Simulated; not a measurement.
# MnO in Cmc2_1, not its usual structure: which magnetic order is lowest, part 2 of 2

A self-consistent run ends on one state, which hangs on the start. Several orders of MnO in Cmc2_1, not its usual structure are therefore started and their energies compared.

Plane-wave spin-polarised DFT; first run at r²SCAN with U = 1.6 eV on Mn d; each input names its own settings.

So far, largest site moment (μB): step 2 (start 1: ferro ++++) 4.12; step 4 (run 3 (antiferro q=(1/2,1/2,0) +−+−+−+−)) 4.08; step 5 (run 4 (antiferro q=(0,1/2,0) +−+−+−−+)) 4.10; step 6 (order 5, typed as antiferro q=(1/2,0,0) +−+−+−−+) 4.08; step 7 (order 6, typed as antiferro q=(0,1/2,1/2) +−+−+−+−) 4.09.

In doubt: couplings from runs with rigid moments are approximate, which bears on exchange couplings and what follows from them.

### Step 8. Order 7, typed as ferro ++++

An open shell under U can end in several orbital states, so this order is run again from the occupation matrices of the lowest run so far.

input.yaml reads:

```yaml
crystal:
  lattice:
    - [3.4679459001, 0.0, 0.0]
    - [0.0, 5.8662909848, 0.0]
    - [0.0, 0.0, 5.47315968]
  atoms:
    - { symbol: Mn, position: [0.5, 0.32504907, 0.49765733], spin: 4.5 }
    - { symbol: Mn, position: [0.5, 0.67495093, 0.99765733], spin: 4.5 }
    - { symbol: Mn, position: [0.0, 0.82504717, 0.49764971], spin: 4.5 }
    - { symbol: Mn, position: [0.0, 0.17495283, 0.99764971], spin: 4.5 }
    - { symbol: O, position: [0.0, 0.83766518, 0.11591284] }
    - { symbol: O, position: [0.5, 0.3376601, 0.11591947] }
    - { symbol: O, position: [0.5, 0.6623399, 0.61591947] }
    - { symbol: O, position: [0.0, 0.16233482, 0.61591284] }
magnetization:
  spin_polarized: true
kpoints:
  mp_grid: { grid: [8, 4, 4] }
hamiltonian:
  xc: r2scan
  hubbard:
    occupation_matrices:
      a0_more:
        matrix:
          - [0.9866, 0.0, -0.0012, 0.0003, 0.0]
          - [0.0, 0.994, 0.0, 0.0, -0.0042]
          - [-0.0012, 0.0, 0.9939, -0.0059, 0.0]
          - [0.0003, 0.0, -0.0059, 0.9884, 0.0]
          - [0.0, -0.0042, 0.0, 0.0, 0.9908]
      a0_less:
        matrix:
          - [0.0852, 0.0, 0.0037, -0.0033, 0.0]
          - [0.0, 0.0568, 0.0, 0.0, 0.0163]
          - [0.0037, 0.0, 0.0542, 0.0216, 0.0]
          - [-0.0033, 0.0, 0.0216, 0.0763, 0.0]
          - [0.0, 0.0163, 0.0, 0.0, 0.0713]
      a1_more:
        matrix:
          - [0.9866, 0.0, 0.0012, 0.0003, 0.0]
          - [0.0, 0.994, 0.0, 0.0, 0.0042]
          - [0.0012, 0.0, 0.9939, 0.0059, 0.0]
          - [0.0003, 0.0, 0.0059, 0.9884, 0.0]
          - [0.0, 0.0042, 0.0, 0.0, 0.9908]
      a1_less:
        matrix:
          - [0.0852, 0.0, -0.0037, -0.0033, 0.0]
          - [0.0, 0.0568, 0.0, 0.0, -0.0163]
          - [-0.0037, 0.0, 0.0542, -0.0216, 0.0]
          - [-0.0033, 0.0, -0.0216, 0.0763, 0.0]
          - [0.0, -0.0163, 0.0, 0.0, 0.0713]
      a2_more:
        matrix:
          - [0.9866, 0.0, -0.0012, 0.0003, 0.0]
          - [0.0, 0.994, 0.0, 0.0, -0.0042]
          - [-0.0012, 0.0, 0.9939, -0.0059, 0.0]
          - [0.0003, 0.0, -0.0059, 0.9884, 0.0]
          - [0.0, -0.0042, 0.0, 0.0, 0.9908]
      a2_less:
        matrix:
          - [0.0852, 0.0, 0.0037, -0.0033, 0.0]
          - [0.0, 0.0568, 0.0, 0.0, 0.0163]
          - [0.0037, 0.0, 0.0542, 0.0216, 0.0]
          - [-0.0033, 0.0, 0.0216, 0.0763, 0.0]
          - [0.0, 0.0163, 0.0, 0.0, 0.0713]
      a3_more:
        matrix:
          - [0.9866, 0.0, 0.0012, 0.0003, 0.0]
          - [0.0, 0.994, 0.0, 0.0, 0.0042]
          - [0.0012, 0.0, 0.9939, 0.0059, 0.0]
          - [0.0003, 0.0, 0.0059, 0.9884, 0.0]
          - [0.0, 0.0042, 0.0, 0.0, 0.9908]
      a3_less:
        matrix:
          - [0.0852, 0.0, -0.0037, -0.0033, 0.0]
          - [0.0, 0.0568, 0.0, 0.0, -0.0163]
          - [-0.0037, 0.0, 0.0542, -0.0216, 0.0]
          - [-0.0033, 0.0, -0.0216, 0.0763, 0.0]
          - [0.0, -0.0163, 0.0, 0.0, 0.0713]
    sites:
      - { site: 0, l: d, u_eff: 1.6, starting_ns: [{ spin: up, occupation_matrix: a0_more }, { spin: down, occupation_matrix: a0_less }] }
      - { site: 1, l: d, u_eff: 1.6, starting_ns: [{ spin: up, occupation_matrix: a1_more }, { spin: down, occupation_matrix: a1_less }] }
      - { site: 2, l: d, u_eff: 1.6, starting_ns: [{ spin: up, occupation_matrix: a2_more }, { spin: down, occupation_matrix: a2_less }] }
      - { site: 3, l: d, u_eff: 1.6, starting_ns: [{ spin: up, occupation_matrix: a3_more }, { spin: down, occupation_matrix: a3_less }] }
    projectors: ortho-atomic
scf:
  occupations: { method: fermi_dirac, width: 0.05 }
  lower_state_search: "off"
checkpoint:
  write: ground.run
  compress: false
  write_wavefunctions: false
  write_every: 100000
```

Started as:

```sh
$ dft run input.yaml --threads 4 --pin off --max-ram 8192MiB --backend cpu --events-out ev --progress --plain --runs-dir out
```

The job ended after 59 s (4 threads of Arm Neoverse V1, shared host; peak memory 1.1 GiB).

The run ends ferromagnetic, with moments up to 4.12 μB.

It ends on the same state as the earlier run of this order.

### Step 9. The states side by side

Lowest of the starts tried; no proof of the ground state. Ranking, by row:

| typed order | final state | order kept | energy over the lowest (meV an atom) | energy (meV a magnetic atom) | largest moment (μB) | net moment (μB a cell) | atoms |
| --- | --- | --- | --- | --- | --- | --- | --- |
| antiferro ++-- | antiferromagnetic | yes | 0 | 0 | 4.066 | 0 | 8 |
| antiferro q=(1/2,0,0) +-+-+--+ | antiferromagnetic | yes | 9.675 | 19.35 | 4.078 | 0 | 16 |
| antiferro q=(1/2,1/2,0) +-+-+-+- | antiferromagnetic | yes | 9.938 | 19.88 | 4.079 | 0 | 16 |
| antiferro q=(0,1/2,1/2) +-+-+-+- | antiferromagnetic | yes | 25.83 | 51.67 | 4.086 | 0 | 16 |
| antiferro q=(0,1/2,0) +-+-+--+ | antiferromagnetic | yes | 31.95 | 63.9 | 4.103 | 0 | 16 |
| ferro ++++ | ferromagnetic | yes | 63.31 | 126.6 | 4.118 | 20 | 8 |

### Step 10. Check by the couplings

Couplings from a run on the lowest state (rigid moments), the nearest shells, then any above a tenth of the largest J:

| pair | distance (Å) | mean J (meV) | range within the shell (meV) |
| --- | --- | --- | --- |
| Mn–Mn | 3.36 | -7.95 | 0 |
| Mn–Mn | 3.41 | -10.1 | 0 |
| Mn–Mn | 3.42 | -6.30 | 0 |
| Mn–Mn | 3.47 | -8.79 | 0 |
| Mn–Mn | 4.69 | 0.0679 | 0 |
| Mn–Mn | 4.87 | 0.0318 | 0 |
| Mn–Mn | 5.47 | -0.283 | 0 |
| Mn–Mn | 5.84 | 0.0328 | 0 |

With E = −Σ J e·e over ordered pairs, summed pair by pair out to 8.46 Å, the orders cost (meV a magnetic atom):

| typed order | self-consistent | from the couplings |
| --- | --- | --- |
| antiferro ++-- | 0.0 | 0.0 |
| antiferro q=(1/2,0,0) +-+-+--+ | 19.3 | 24.4 |
| antiferro q=(1/2,1/2,0) +-+-+-+- | 19.9 | 24.3 |
| antiferro q=(0,1/2,1/2) +-+-+-+- | 51.7 | 58.8 |
| antiferro q=(0,1/2,0) +-+-+--+ | 63.9 | 72.4 |
| ferro ++++ | 126.6 | 142.3 |

### Step 11. Results

- lowest state found: antiferromagnetic (typed antiferro ++−−)
- largest site moment in that state: 4.07 μB
- net moment a cell in that state: 0 μB
- next state: antiferromagnetic, 19.3 meV a magnetic atom higher

What this shows: Of the runs that finished, the antiferromagnetic state from the start «antiferro ++−−» lies lowest, with moments up to 4.07 μB, 19 meV a magnetic atom below the next, another antiferromagnetic state. The moments on Mn change by no more than 2 % between the orders, so they keep their size. The couplings rank the orders otherwise than the self-consistent runs; why was not tested.

To bear in mind: Only 6 distinct collinear end states were compared; further patterns, canted and longer-period orders are not in the ranking. The cell is a computed entry of a database, at its computed volume; whether it is the phase that this substance takes at low temperature was not checked, so the results belong to this structure alone. The program's own search for lower states was off in the run that this rests on.

[Logs and program files are shortened in this print: banners, set-up blocks, solver, clock and traceback lines can be left out without a mark of their own.]

[Logs are printed without paths, hosts, clocks, repeated set-up lines and the standing remarks that a program may print on its own settings, such as how far it seeks lower states.]

[Hosts, paths, dates, database ids (printed as entryN), source tags and the programs' standing remarks are cut or masked in the printed files.]

[Where a cell is said to come from a database of computed structures, the database is the Materials Project.]
